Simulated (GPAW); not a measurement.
# ZnSe (Stilleite): what the settings do to the optical spectrum

How far do the settings move the optical read-outs of ZnSe (Stilleite)?

Calculated with GPAW 26.7.0; DFT, LDA, plane-wave PAW (GPAW data sets), scalar-relativistic, RPA, optical limit.

## 1. The structure

Symmetry: F-43m, No. 216, cubic system. The conventional cell has a = 5.668 Å, b = 5.668 Å, c = 5.668 Å, α = 90.00°, β = 90.00°, γ = 90.00°. Se has 4 Zn at 2.45 Å nearest. Zn has 4 Se at 2.45 Å nearest. Farther neighbours and most contacts between anions are not listed.

Coordinates:

```
Se Zn
1.0
     0.00000    2.83380    2.83380
     2.83380    0.00000    2.83380
     2.83380    2.83380    0.00000
Se Zn
1 1
Direct
  0.75000 0.75000 0.75000
  0.00000 0.00000 0.00000
```

## 2. Bands for the response

At the fixed density, many empty bands are solved on the mesh of the response, since the spectrum sums over them.

This step: DFT, LDA, plane-wave PAW (GPAW data sets), scalar-relativistic, bands at fixed density (GPAW 26.7.0).

File nscf.py:

```python
from ase.dft.bandgap import bandgap
from gpaw import GPAW, FermiDirac

calc = GPAW('gs.gpw').fixed_density(kpts={'size': (11, 11, 11), 'gamma': True}, nbands=50, convergence={'bands': 44},
                                    occupations=FermiDirac(0.001), txt='nscf.txt')
print('gap (eV)', bandgap(calc, output=None)[0])
print('direct gap (eV)', bandgap(calc, direct=True, output=None)[0])
print('top band over the Fermi level (eV)', min(calc.get_eigenvalues(kpt=k)[43] for k in range(len(calc.get_ibz_k_points()))) - calc.get_fermi_level())
calc.write('full.gpw', mode='all')
```

The run is started by

```
$ OMP_NUM_THREADS=1 python nscf.py
```

Numbers of over 12 decimals in the logs are rounded to 6 here.

The program printed:

```text
Diagonalizing LCAO Hamiltonian
Converting LCAO to pw mode
convergence criteria:
- Maximum integral of absolute [eigenst]ate change: 4e-08 eV^2 / valence electron
maximum number of iterations: 150

SCF iterations
|iter     |      energy | eigst |  dens |
|iter:   1||             | +3.99 |       |
|iter:   2||             | +2.76 |       |
|iter:   3||             | +1.96 |       |
[...]
|iter:  14||             | -6.50 |       |
|iter:  15||             | -7.05 |       |
|iter:  16||             | -7.53c|       |
SCF steps: 16
  __  _  _
 | _ |_)|_||  |
 |__||  | ||/\| - 26.7.0

Versions:
  Python: 3.12.14
  ASE:    3.29.0
  Numpy:  2.5.5
  Scipy:  1.18.1
  Libxc:  7.0.0

Input parameters:
  mode=PW(ecut=500.0),
  convergence={'bands': 44},
  gpts=array([21, 21, 21]),
  kpts=MonkhorstPack(size=(11, 11, 11), gamma=True),
  maxiter=150,
  nbands=50,
  occupations=Occupations(name='fermi-dirac', width=0.001, fixmagmom=False),
  parallel={},
  xc=XC(name='LDA')

--- standard output ---
gap (eV) 1.044386
direct gap (eV) 1.044386
top band over the Fermi level (eV) 40.618775
```

The job ended after 1.7 min (1 thread of Arm Neoverse V1, shared host; peak memory 0.2 GiB).

Read-outs, printed or worked out from the files:

```
gap on the k-mesh      : 1.044 eV
direct gap on the mesh : 1.044 eV
```

## 3. Dielectric function, RPA

Transitions between filled and empty bands, summed over the zone, give the optical response, so mesh, band count and broadening shape it.

The induced potential is part of this response.

This step: DFT, LDA, plane-wave PAW (GPAW data sets), scalar-relativistic, RPA, optical limit (GPAW 26.7.0).

File df.py:

```python
from gpaw.response.df import DielectricFunction

df = DielectricFunction('full.gpw', frequencies={'type': 'nonlinear', 'domega0': 0.03, 'omega2': 8},
                        ecut=50,
                        eta=0.15,
                        nbands=44,
                        txt='df.txt')
for direction in ['x']:
    df.get_dielectric_function(xc='RPA', direction=direction, filename=f'df_{direction}.csv')
```

The run is started by

```
$ OMP_NUM_THREADS=1 python df.py
```

The program printed:

```text
Using integrator: PointIntegrator
NonLinearFrequencyDescriptor(from 0.000 to 58.991 eV, 486 points)
Nonperiodic BCs:  [False False False]
Using integrator: PointIntegrator
NonLinearFrequencyDescriptor(from 0.000 to 58.991 eV, 486 points)
Nonperiodic BCs:  [False False False]

Calculating chi0 body with:
    Ground state adapter containing:
    Number of spins: 1
    Number of kpoints: 1331
    Number of irreducible kpoints: 56
    Number of completely occupied states: 9
    Number of partially occupied states: 9

    Linear response parametrization:
    q_c: [0.0, 0.0, 0.0]
[...]
Calculating chi0 optical extensions with:
    Ground state adapter containing:
    Number of spins: 1
    Number of kpoints: 1331
    Number of irreducible kpoints: 56
    Number of completely occupied states: 9
    Number of partially occupied states: 9

    Linear response parametrization:
    Number of frequency points: 486
    Planewave cutoff: 50.0
    Number of bands: 44
    Number of planewaves: 27
    Broadening (eta): 0.15
Integrating chi0 head and wings.

Symmetries of q_c:
    Direct symmetries (Uq -> q): 24
    Indirect symmetries (TUq -> q): 24
In total 48 allowed symmetries.

56 groups of equivalent kpoints. 95.792637% reduction.

Integral kind: spectral function wings
```

It took 12 s on 1 thread; peak memory 0.23 GiB.

This step gave:

* electronic dielectric constant ε∞, mean over x, y and z (by symmetry where fewer were run): 7.720

The Im ε, E ∥ x has structure finer than the step of the table below, so its rows give means over 0.25 eV, whole bins alone (the curve runs from 0 to 14.0 eV). Peaks (eV: height): 3.220: 7.57, 3.850: 8.37, 5.221: 11.3, 7.438: 6.27.

Sum at mesh points, not converged in k; values under the direct gap are tails of Lorentzian lines. The Im ε, E ∥ x by photon energy; means over each step:

```csv
photon energy (eV),"Im ε, E ∥ x"
0.25,0.0694
0.50,0.178
0.75,0.498
1.00,1.54
1.25,0.969
1.50,0.772
1.75,1.96
2.00,2.08
2.25,1.88
2.50,2.56
2.75,3.03
3.00,4.47
3.25,6.69
3.50,5.10
3.75,7.40
4.00,6.95
4.25,5.50
4.50,6.13
4.75,7.46
5.00,8.29
5.25,10.8
5.50,10.5
5.75,10.2
6.00,8.49
6.25,5.30
6.50,4.46
6.75,4.85
7.00,5.96
7.25,5.69
7.50,6.02
7.75,4.81
8.00,4.16
8.25,4.02
8.50,3.42
8.75,3.12
9.00,2.62
9.25,2.36
9.50,2.42
9.75,1.97
10.00,2.02
10.25,2.10
10.50,1.84
10.75,1.64
11.00,1.44
11.25,1.39
11.50,1.29
11.75,1.39
12.00,1.40
12.25,1.13
12.50,1.02
12.75,0.924
13.00,0.915
13.25,0.886
13.50,0.776
13.75,0.747
```

## 4. Scissors of 0.4 eV

A scissors shift moves all empty bands up rigidly, as a cheap stand-in for the quasiparticle correction.

Changes to df.py since step 3:

```diff
@@ -6,2 +6,3 @@
                         nbands=44,
+                        eshift=0.4,
                         txt='df.txt')
```

The run is started by

```
$ OMP_NUM_THREADS=1 python df.py
```

The program printed:

```text
Using integrator: PointIntegrator
NonLinearFrequencyDescriptor(from 0.000 to 58.991 eV, 486 points)
Nonperiodic BCs:  [False False False]
Using integrator: PointIntegrator
NonLinearFrequencyDescriptor(from 0.000 to 58.991 eV, 486 points)
Nonperiodic BCs:  [False False False]

Calculating chi0 body with:
    Ground state adapter containing:
    Number of spins: 1
    Number of kpoints: 1331
    Number of irreducible kpoints: 56
    Number of completely occupied states: 9
    Number of partially occupied states: 9

    Linear response parametrization:
    q_c: [0.0, 0.0, 0.0]
[...]
Calculating chi0 optical extensions with:
    Ground state adapter containing:
    Number of spins: 1
    Number of kpoints: 1331
    Number of irreducible kpoints: 56
    Number of completely occupied states: 9
    Number of partially occupied states: 9

    Linear response parametrization:
    Number of frequency points: 486
    Planewave cutoff: 50.0
    Number of bands: 44
    Number of planewaves: 27
    Broadening (eta): 0.15
Integrating chi0 head and wings.

Symmetries of q_c:
    Direct symmetries (Uq -> q): 24
    Indirect symmetries (TUq -> q): 24
In total 48 allowed symmetries.

56 groups of equivalent kpoints. 95.792637% reduction.

Integral kind: spectral function wings
```

Run time: 12 s. Hardware: 1 thread; peak memory 0.23 GiB.

Numbers from this step:

* electronic dielectric constant ε∞, mean over x, y and z (by symmetry where fewer were run): 7.088
* main peak of Im epsilon, first axis: 5.631 eV

The Im ε has structure finer than the step of the table below, so its rows give means over 0.25 eV, whole bins alone (the curve runs from 0 to 14.0 eV). Peaks (eV: height): base run 3.220: 7.57, 3.850: 8.37, 5.221: 11.3, 7.438: 6.27; scissors of 0.4 eV 3.594: 7.59, 4.245: 8.36, 5.615: 11.3, 7.847: 6.30.

The runs together. Im ε against photon energy; means over each step:

```
photon energy (eV)  base run  scissors of 0.4 eV
              0.25    0.0694              0.0352
              0.50     0.178              0.0776
              0.75     0.498               0.143
              1.00      1.54               0.289
              1.25     0.969               0.881
              1.50     0.772                1.57
              1.75      1.96               0.759
              2.00      2.08                1.05
              2.25      1.88                2.45
              2.50      2.56                1.74
              2.75      3.03                2.18
              3.00      4.47                2.79
              3.25      6.69                3.26
              3.50      5.10                5.99
              3.75      7.40                5.74
              4.00      6.95                5.81
              4.25      5.50                7.93
              4.50      6.13                6.05
              4.75      7.46                5.59
              5.00      8.29                6.75
              5.25      10.8                7.67
              5.50      10.5                9.51
              5.75      10.2                10.6
              6.00      8.49                10.5
              6.25      5.30                9.98
              6.50      4.46                7.05
              6.75      4.85                4.73
              7.00      5.96                4.44
              7.25      5.69                5.46
              7.50      6.02                5.88
              7.75      4.81                5.91
              8.00      4.16                5.61
              8.25      4.02                4.52
              8.50      3.42                4.08
              8.75      3.12                3.83
              9.00      2.62                3.30
              9.25      2.36                2.96
              9.50      2.42                2.45
              9.75      1.97                2.44
             10.00      2.02                2.26
             10.25      2.10                1.92
             10.50      1.84                2.13
             10.75      1.64                1.97
             11.00      1.44                1.81
             11.25      1.39                1.53
             11.50      1.29                1.43
             11.75      1.39                1.35
             12.00      1.40                1.31
             12.25      1.13                1.45
             12.50      1.02                1.31
             12.75     0.924                1.07
             13.00     0.915               0.992
             13.25     0.886               0.912
             13.50     0.776               0.929
             13.75     0.747               0.835
```

ε∞ goes from 7.72 to 7.09, at about the same cost with the bands' step included (this step alone took 12 s, against 12 s).

## 5. Scissors of 0.8 eV

Changes to df.py since step 4:

```diff
@@ -6,3 +6,3 @@
                         nbands=44,
-                        eshift=0.4,
+                        eshift=0.8,
                         txt='df.txt')
```

The run is started by

```
$ OMP_NUM_THREADS=1 python df.py
```

The program printed:

```text
Using integrator: PointIntegrator
NonLinearFrequencyDescriptor(from 0.000 to 58.991 eV, 486 points)
Nonperiodic BCs:  [False False False]
Using integrator: PointIntegrator
NonLinearFrequencyDescriptor(from 0.000 to 58.991 eV, 486 points)
Nonperiodic BCs:  [False False False]

Calculating chi0 body with:
    Ground state adapter containing:
    Number of spins: 1
    Number of kpoints: 1331
    Number of irreducible kpoints: 56
    Number of completely occupied states: 9
    Number of partially occupied states: 9

    Linear response parametrization:
    q_c: [0.0, 0.0, 0.0]
[...]
Calculating chi0 optical extensions with:
    Ground state adapter containing:
    Number of spins: 1
    Number of kpoints: 1331
    Number of irreducible kpoints: 56
    Number of completely occupied states: 9
    Number of partially occupied states: 9

    Linear response parametrization:
    Number of frequency points: 486
    Planewave cutoff: 50.0
    Number of bands: 44
    Number of planewaves: 27
    Broadening (eta): 0.15
Integrating chi0 head and wings.

Symmetries of q_c:
    Direct symmetries (Uq -> q): 24
    Indirect symmetries (TUq -> q): 24
In total 48 allowed symmetries.

56 groups of equivalent kpoints. 95.792637% reduction.

Integral kind: spectral function wings
```

The job ended after 12 s (1 thread; peak memory 0.23 GiB).

Numbers from this step:

```
electronic dielectric constant ε∞, mean over x, y and z (by symmetry where fewer were run) : 6.597
main peak of Im epsilon, first axis                                                        : 6.032 eV
```

The Im ε has structure finer than the step of the table below, so its rows give means over 0.5 eV, whole bins alone (the curve runs from 0 to 14.0 eV). Peaks (eV: height): base run 3.22: 7.57, 3.85: 8.37, 5.22: 11.3, 7.44: 6.27; scissors of 0.8 eV 4.02: 7.57, 4.65: 8.39, 6.02: 11.3, 8.27: 6.34.

The runs together. The Im ε by photon energy; means over each step:

```
photon energy (eV)  base run  scissors of 0.8 eV
               0.5     0.199              0.0471
               1.0      1.23               0.125
               1.5     0.934               0.534
               2.0      2.08                1.22
               2.5      2.54                1.68
               3.0      4.83                1.95
               3.5      5.76                2.97
               4.0      6.88                5.82
               4.5      6.26                6.74
               5.0      8.76                5.90
               5.5      10.5                7.12
               6.0      8.26                9.94
               6.5      4.54                10.3
               7.0      5.70                6.14
               7.5      5.70                4.89
               8.0      4.25                5.90
               8.5      3.50                5.18
               9.0      2.64                4.01
               9.5      2.32                3.19
              10.0      2.03                2.46
              10.5      1.86                2.13
              11.0      1.46                2.07
              11.5      1.32                1.70
              12.0      1.36                1.41
              12.5      1.01                1.38
              13.0     0.914                1.22
              13.5     0.789               0.964
```

ε∞ goes from 7.72 to 6.60, at about the same cost with the bands' step included (this step alone took 12 s, against 12 s).

## 6. Scissors of 1.2 eV

Changes to df.py since step 5:

```diff
@@ -6,3 +6,3 @@
                         nbands=44,
-                        eshift=0.8,
+                        eshift=1.2,
                         txt='df.txt')
```

The run is started by

```
$ OMP_NUM_THREADS=1 python df.py
```

The program printed:

```text
Using integrator: PointIntegrator
NonLinearFrequencyDescriptor(from 0.000 to 58.991 eV, 486 points)
Nonperiodic BCs:  [False False False]
Using integrator: PointIntegrator
NonLinearFrequencyDescriptor(from 0.000 to 58.991 eV, 486 points)
Nonperiodic BCs:  [False False False]

Calculating chi0 body with:
    Ground state adapter containing:
    Number of spins: 1
    Number of kpoints: 1331
    Number of irreducible kpoints: 56
    Number of completely occupied states: 9
    Number of partially occupied states: 9

    Linear response parametrization:
    q_c: [0.0, 0.0, 0.0]
[...]
Calculating chi0 optical extensions with:
    Ground state adapter containing:
    Number of spins: 1
    Number of kpoints: 1331
    Number of irreducible kpoints: 56
    Number of completely occupied states: 9
    Number of partially occupied states: 9

    Linear response parametrization:
    Number of frequency points: 486
    Planewave cutoff: 50.0
    Number of bands: 44
    Number of planewaves: 27
    Broadening (eta): 0.15
Integrating chi0 head and wings.

Symmetries of q_c:
    Direct symmetries (Uq -> q): 24
    Indirect symmetries (TUq -> q): 24
In total 48 allowed symmetries.

56 groups of equivalent kpoints. 95.792637% reduction.

Integral kind: spectral function wings
```

Elapsed: 12 s, on 1 thread; peak memory 0.23 GiB.

Numbers from this step:

- electronic dielectric constant ε∞, mean over x, y and z (by symmetry where fewer were run): 6.200
- main peak of Im epsilon, first axis: 6.435 eV

The Im ε has structure finer than the step of the table below, so its rows give means over 0.25 eV, whole bins alone (the curve runs from 0 to 14.0 eV). Peaks (eV: height): base run 3.220: 7.57, 3.850: 8.37, 5.221: 11.3, 7.438: 6.27; scissors of 1.2 eV 4.425: 7.56, 5.077: 8.33, 6.441: 11.4, 8.641: 6.32.

The runs together. Im ε against photon energy; means over each step:

```csv
photon energy (eV),base run,scissors of 1.2 eV
0.25,0.0694,0.0154
0.50,0.178,0.0318
0.75,0.498,0.0506
1.00,1.54,0.0739
1.25,0.969,0.106
1.50,0.772,0.158
1.75,1.96,0.272
2.00,2.08,0.699
2.25,1.88,1.65
2.50,2.56,0.863
2.75,3.03,0.908
3.00,4.47,2.28
3.25,6.69,1.89
3.50,5.10,2.04
3.75,7.40,2.69
4.00,6.95,3.15
4.25,5.50,5.23
4.50,6.13,6.29
4.75,7.46,5.40
5.00,8.29,7.80
5.25,10.8,6.48
5.50,10.5,5.55
5.75,10.2,6.44
6.00,8.49,7.61
6.25,5.30,8.89
6.50,4.46,10.8
6.75,4.85,10.6
7.00,5.96,10.2
7.25,5.69,7.83
7.50,6.02,5.00
7.75,4.81,4.47
8.00,4.16,5.18
8.25,4.02,5.97
8.50,3.42,5.82
8.75,3.12,5.89
9.00,2.62,4.70
9.25,2.36,4.15
9.50,2.42,3.99
9.75,1.97,3.39
10.00,2.02,3.08
10.25,2.10,2.56
10.50,1.84,2.43
10.75,1.64,2.38
11.00,1.44,1.96
11.25,1.39,2.10
11.50,1.29,2.07
11.75,1.39,1.86
12.00,1.40,1.60
12.25,1.13,1.46
12.50,1.02,1.39
12.75,0.924,1.31
13.00,0.915,1.44
13.25,0.886,1.38
13.50,0.776,1.11
13.75,0.747,1.03
```

ε∞ goes from 7.72 to 6.20, at about the same cost with the bands' step included (this step alone took 12 s, against 12 s).

## 7. Scissors of 1.6 eV

Changes to df.py since step 6:

```diff
@@ -6,3 +6,3 @@
                         nbands=44,
-                        eshift=1.2,
+                        eshift=1.6,
                         txt='df.txt')
```

The run is started by

```
$ OMP_NUM_THREADS=1 python df.py
```

The program printed:

```text
Using integrator: PointIntegrator
NonLinearFrequencyDescriptor(from 0.000 to 58.991 eV, 486 points)
Nonperiodic BCs:  [False False False]
Using integrator: PointIntegrator
NonLinearFrequencyDescriptor(from 0.000 to 58.991 eV, 486 points)
Nonperiodic BCs:  [False False False]

Calculating chi0 body with:
    Ground state adapter containing:
    Number of spins: 1
    Number of kpoints: 1331
    Number of irreducible kpoints: 56
    Number of completely occupied states: 9
    Number of partially occupied states: 9

    Linear response parametrization:
    q_c: [0.0, 0.0, 0.0]
[...]
Calculating chi0 optical extensions with:
    Ground state adapter containing:
    Number of spins: 1
    Number of kpoints: 1331
    Number of irreducible kpoints: 56
    Number of completely occupied states: 9
    Number of partially occupied states: 9

    Linear response parametrization:
    Number of frequency points: 486
    Planewave cutoff: 50.0
    Number of bands: 44
    Number of planewaves: 27
    Broadening (eta): 0.15
Integrating chi0 head and wings.

Symmetries of q_c:
    Direct symmetries (Uq -> q): 24
    Indirect symmetries (TUq -> q): 24
In total 48 allowed symmetries.

56 groups of equivalent kpoints. 95.792637% reduction.

Integral kind: spectral function wings
```

Elapsed: 12 s, on 1 thread; peak memory 0.23 GiB.

Numbers from this step:

* electronic dielectric constant ε∞, mean over x, y and z (by symmetry where fewer were run): 5.867
* main peak of Im epsilon, first axis: 6.832 eV

(Continued in part 2 of 2.)

[Machine, clock and banner lines and Python warnings are left out of the logs.]

[Logs are printed without paths, hosts, clocks, repeated set-up lines and the standing remarks that a program may print on its own settings, such as how far it seeks lower states.]

[Hosts, paths, dates, database ids (printed as entryN), source tags and the programs' standing remarks are cut or masked in the printed files.]
